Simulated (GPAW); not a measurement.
**Energy-loss spectra of Mg2Ge at finite momentum**

What would EELS show for Mg2Ge at finite q? The cell comes from an older database entry, whose edges can differ from later determinations, mostly by under a per cent.

Calculated with GPAW 26.7.0; DFT, RPBE, plane-wave PAW (GPAW data sets), scalar-relativistic, RPA, finite momentum transfer.

The database entry behind the starting cell differs from later determinations by our own check (0.1 to 0.3 % short, probably kX units), so it need not match the best structure at ambient conditions.

## 1. The structure

Symmetry: Fm-3m, No. 225, cubic system. Conventional cell: a = 6.378 Å, b = 6.378 Å, c = 6.378 Å, α = 90.00°, β = 90.00°, γ = 90.00°. Nearest to Ge lie 8 Mg at 2.76 Å. Mg has 4 Ge at 2.76 Å nearest. Farther neighbours are not listed.

## 2. Ground state

First the ground state: is it a metal or has it a gap?

This step: DFT, RPBE, plane-wave PAW (GPAW data sets), scalar-relativistic, ground state (GPAW 26.7.0).

gs.py

```python
from ase import Atoms
from ase.dft.bandgap import bandgap
from gpaw import GPAW, PW, FermiDirac

atoms = Atoms(['Ge', 'Mg', 'Mg'],
              cell=[[0.00000000, 3.18900000, 3.18900000],
                    [3.18900000, 0.00000000, 3.18900000],
                    [3.18900000, 3.18900000, 0.00000000]],
              scaled_positions=[[0.00000000, 0.00000000, 0.00000000],
                                [0.75000000, 0.75000000, 0.75000000],
                                [0.25000000, 0.25000000, 0.25000000]],
              pbc=[True, True, True])
atoms.calc = GPAW(mode=PW(500), xc='RPBE', kpts={'size': (6, 6, 6), 'gamma': True},
                  occupations=FermiDirac(0.05), maxiter=150, txt='gs.txt')
print('energy (eV)', atoms.get_potential_energy())
print('Fermi level (eV)', atoms.calc.get_fermi_level())
print('valence electrons', atoms.calc.get_number_of_electrons())
print('gap (eV)', bandgap(atoms.calc, output=None)[0])
print('direct gap (eV)', bandgap(atoms.calc, direct=True, output=None)[0])
atoms.calc.write('gs.gpw')
```

Launch:

```console
> OMP_NUM_THREADS=1 python gs.py
```

Numbers of over 12 decimals in the logs are rounded to 6 here.

Output:

```text
__  _  _
 | _ |_)|_||  |
 |__||  | ||/\| - 26.7.0

Versions:
  Python: 3.12.14
  ASE:    3.29.0
  Numpy:  2.5.5
  Scipy:  1.18.1
  Libxc:  7.0.0

Input parameters:
  mode=PW(ecut=500.0),
  kpts=MonkhorstPack(size=(6, 6, 6), gamma=True),
  maxiter=150,
  occupations=Occupations(name='fermi-dirac', width=0.05, fixmagmom=False),
  xc=XC(name='RPBE')

Diagonalizing LCAO Hamiltonian
Converting LCAO to pw mode

[...]
|         17 |        11.775 |     0.000 |
|         18 |        11.775 |     0.000 |

Gap: 0.148 eV
Transition (v -> c):
  (s=0, k=0, n=11, [0.00, 0.00, 0.00]) -> (s=0, k=12, n=12, [0.50, 0.50, 0.00])
Direct/indirect transitions are different
Direct gap: 1.180 eV
Transition at: (s=0, k=0, n=11, [0.00, 0.00, 0.00])

--- standard output ---
energy (eV) -7.759653
Fermi level (eV) 4.724971
valence electrons 24.0
gap (eV) 0.148489
direct gap (eV) 1.179841
[key lines of the parts left out:]
Converged in 11 steps
Free energy:      -7.760374
dipole moment: (-20.732413, -20.732413, -20.732413)  # |e|*Ang
```

The job ended after 12 s (1 thread of Arm Neoverse V1, shared host; peak memory 0.15 GiB).

Numbers from this step:

| Property | Result |
| --- | --- |
| energy | -7.760 eV |
| Fermi energy | 4.725 eV |
| electrons | 24 |

The gap, 0.15 eV, is so small that the occupations stay smeared.

## 3. Bands for the response

The response needs many more empty bands than the density does.

This step: DFT, RPBE, plane-wave PAW (GPAW data sets), scalar-relativistic, bands at fixed density (GPAW 26.7.0).

nscf.py

```python
from ase.dft.bandgap import bandgap
from gpaw import GPAW, FermiDirac

calc = GPAW('gs.gpw').fixed_density(kpts={'size': (12, 12, 12), 'gamma': True}, nbands=50, convergence={'bands': 44},
                                    occupations=FermiDirac(0.05), txt='nscf.txt')
print('gap (eV)', bandgap(calc, output=None)[0])
print('direct gap (eV)', bandgap(calc, direct=True, output=None)[0])
print('top band over the Fermi level (eV)', min(calc.get_eigenvalues(kpt=k)[43] for k in range(len(calc.get_ibz_k_points()))) - calc.get_fermi_level())
calc.write('full.gpw', mode='all')
```

Launch:

```console
> OMP_NUM_THREADS=1 python nscf.py
```

Output:

```text
Diagonalizing LCAO Hamiltonian
Converting LCAO to pw mode
convergence criteria:
- Maximum integral of absolute [eigenst]ate change: 4e-08 eV^2 / valence electron
maximum number of iterations: 150

SCF iterations
|iter     |      energy | eigst |  dens |
|iter:   1||             | +3.72 |       |
|iter:   2||             | +2.52 |       |
|iter:   3||             | +1.99 |       |
[...]
|iter:  13||             | -6.18 |       |
|iter:  14||             | -7.04 |       |
|iter:  15||             | -7.57c|       |
SCF steps: 15
  __  _  _
 | _ |_)|_||  |
 |__||  | ||/\| - 26.7.0

Versions:
  Python: 3.12.14
  ASE:    3.29.0
  Numpy:  2.5.5
  Scipy:  1.18.1
  Libxc:  7.0.0

Input parameters:
  mode=PW(ecut=500.0),
  convergence={'bands': 44},
  gpts=array([24, 24, 24]),
  kpts=MonkhorstPack(size=(12, 12, 12), gamma=True),
  maxiter=150,
  nbands=50,
  occupations=Occupations(name='fermi-dirac', width=0.05, fixmagmom=False),
  parallel={},
  xc=XC(name='RPBE')

--- standard output ---
gap (eV) 0.148489
direct gap (eV) 1.179841
top band over the Fermi level (eV) 27.919651
```

Wall time 2.7 min (1 thread); peak memory 0.27 GiB.

## 4. Loss at finite momentum

The inverse dielectric function at finite momentum is what electrons and inelastic X-rays measure.

This step: DFT, RPBE, plane-wave PAW (GPAW data sets), scalar-relativistic, RPA, finite momentum transfer (GPAW 26.7.0).

eels.py

```python
import numpy as np
from gpaw.response.df import DielectricFunction

df = DielectricFunction('full.gpw', frequencies={'type': 'nonlinear', 'domega0': 0.03, 'omega2': 8},
                        ecut=80,
                        eta=0.2,
                        nbands=44,
                        txt='df.txt')
for i, q_c in enumerate([[0.0833333333, 0.0000000000, 0.0000000000], [0.1666666667, 0.0000000000, 0.0000000000], [0.3333333333, 0.0000000000, 0.0000000000], [0.5000000000, 0.0000000000, 0.0000000000], [0.7500000000, 0.0000000000, 0.0000000000], [1.0000000000, 0.0000000000, 0.0000000000]]):
    df.get_eels_spectrum(xc='RPA', q_c=np.array(q_c), filename=f'eels_{i}.csv')
```

Launch:

```console
> OMP_NUM_THREADS=1 python eels.py
```

Output:

```text
Using integrator: PointIntegrator
NonLinearFrequencyDescriptor(from 0.000 to 107.836 eV, 547 points)
Nonperiodic BCs:  [False False False]
Using integrator: PointIntegrator
NonLinearFrequencyDescriptor(from 0.000 to 107.836 eV, 547 points)
Nonperiodic BCs:  [False False False]
Using integrator: PointIntegrator

Calculating chi0 body with:
    Ground state adapter containing:
    Number of spins: 1
    Number of kpoints: 1728
    Number of irreducible kpoints: 72
    Number of completely occupied states: 9
    Number of partially occupied states: 14

    Linear response parametrization:
    q_c: [0.0833333333, 0.0, 0.0]
    Number of frequency points: 547
    Planewave cutoff: 80.0
    Number of bands: 44
    Number of planewaves: 113
    Broadening (eta): 0.2

Integrating chi0 body.

Symmetries of q_c:
    Direct symmetries (Uq -> q): 6
    Indirect symmetries (TUq -> q): 0
In total 6 allowed symmetries.

364 groups of equivalent kpoints. 78.935185% reduction.

Integral kind: spectral function
```

The job ended after 4.3 min (1 thread; peak memory 0.53 GiB).

Numbers from this step:

| Property | Result |
| --- | --- |
| centre of weight of the strongest loss peak in the window | 12.84 eV |

The loss function −Im 1/ε(q,E) has structure finer than the step of the table below, so its rows give means over 2 eV, whole bins alone (the curve runs from 0 to 27.8 eV). Peaks (eV: height): q = 0.14 Å⁻¹ 12.8: 5.51; q = 0.28 Å⁻¹ 12.9: 4.62; q = 0.57 Å⁻¹ 14.0: 2.90; q = 0.85 Å⁻¹ 16.0: 2.35; q = 1.28 Å⁻¹ 19.4: 1.46.

The momentum lies along (-0.58, 0.58, 0.58); shown as far as the bands summed reach, 28 eV; sum at mesh points, not converged in k. Loss function −Im 1/ε(q,E) against energy loss; means over each step:

| energy loss (eV) | q = 0.14 Å⁻¹ | q = 0.28 Å⁻¹ | q = 0.57 Å⁻¹ | q = 0.85 Å⁻¹ | q = 1.28 Å⁻¹ |
| --- | --- | --- | --- | --- | --- |
| 2 | 0.0152 | 0.0141 | 0.0106 | 0.00946 | 0.00999 |
| 4 | 0.0639 | 0.0542 | 0.0384 | 0.0352 | 0.0537 |
| 6 | 0.129 | 0.118 | 0.105 | 0.114 | 0.147 |
| 8 | 0.229 | 0.225 | 0.202 | 0.195 | 0.192 |
| 10 | 0.574 | 0.543 | 0.514 | 0.438 | 0.269 |
| 12 | 3.12 | 2.68 | 1.42 | 0.755 | 0.419 |
| 14 | 2.69 | 2.85 | 2.70 | 1.36 | 0.491 |
| 16 | 0.996 | 1.13 | 1.78 | 2.13 | 0.788 |
| 18 | 0.482 | 0.562 | 0.827 | 1.54 | 1.23 |
| 20 | 0.364 | 0.367 | 0.422 | 0.610 | 1.34 |
| 22 | 0.246 | 0.236 | 0.215 | 0.280 | 0.865 |
| 24 | 0.123 | 0.114 | 0.114 | 0.141 | 0.379 |
| 26 | 0.0780 | 0.0758 | 0.0755 | 0.0921 | 0.215 |

## 5. Outcome

| Item | Value |
| --- | --- |
| centre of weight of the strongest loss peak in the window (loss at finite momentum, q = 0.14 per Å) | 12.8 eV |

**Reading.** At q = 0.14 Å⁻¹ the loss function has distinct maxima near 12.8 eV. Heights and fine structure depend on the k-mesh and the broadening typed. The window ends at 28 eV, and stronger loss can lie above it. 

[Machine, clock and banner lines and Python warnings are left out of the logs.]

[Logs are printed without paths, hosts, clocks, repeated set-up lines and the standing remarks that a program may print on its own settings, such as how far it seeks lower states.]

[Hosts, paths, dates, database ids (printed as entryN), source tags and the programs' standing remarks are cut or masked in the printed files.]
